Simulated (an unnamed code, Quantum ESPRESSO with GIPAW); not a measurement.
# Two fields, one site: δ_iso and P_Q of 35Cl in BaHCl

The line of one Cl site of BaHCl (atom 3; bound to Ba5; site symmetry 4mm) is simulated from calculated parameters (GIPAW shift with PBEsol, against aqueous Cl-; field gradient by the unnamed code). Under fast MAS the central transition of 35Cl (spin 3/2, |γ|/2π = 4.1765 MHz/T) has its centre of gravity at 78.66 ppm at 9.4 T and at 114.32 ppm at 18.8 T. The cell is the P4/nmm form of a database entry, atoms relaxed, static and at 0 K, with no spin-orbit coupling beside its heavy atoms.

**Task.** Recover the isotropic shift and the quadrupolar product P_Q. What does that say of C_Q?

1. The centre of gravity is δ_cg = δ_iso − (3/40) F (P_Q/ν0)² × 10⁶, with F = [I(I+1) − 3/4]/[I²(2I−1)²] = 0.3333: a straight line in 1/ν0².

2. ν0 = 39.26 and 78.52 MHz, so 1/ν0² = 6.4880e-04 and 1.6220e-04 MHz⁻².

3. The slope is (78.66 − 114.32) / (6.4880e-04 − 1.6220e-04) = -7.3284e+04 ppm MHz², and the intercept δ_iso = 114.32 − slope × 1.6220e-04 = 126.2 ppm.

4. P_Q = √(−slope / [(3/40) F × 10⁶]) = 1.71 MHz.

5. P_Q = |C_Q|√(1 + η²/3), so |C_Q| lies between 1.48 (η = 1) and 1.71 MHz (η = 0); the axis through the site fixes η = 0. The calculation has |C_Q| = 1.71 MHz, η_Q = 0.00 and δ_iso = 126.2 ppm. Reading the 9.4 T position as the shift would be off by -47.5 ppm.

Measured cost of this study's runs, whether or not they are used above (PBEsol, BaHCl, 6 atoms, k-mesh 5×5×3), on shared hosts:

| program | run | cutoff | hardware | wall time |
| --- | --- | --- | --- | --- |
| unnamed code | SCF and fields at the nuclei | 420 eV | 4 threads of Arm Neoverse V1 | 1.2 s |

Each time is that of one step. Some steps read the files of earlier runs, which need not all be listed here.

[Hosts, paths, dates, database ids (printed as entryN), source tags and the programs' standing remarks are cut or masked in the printed files.]

[This study's Quantum ESPRESSO runs used a patched development version (8.0dev).]
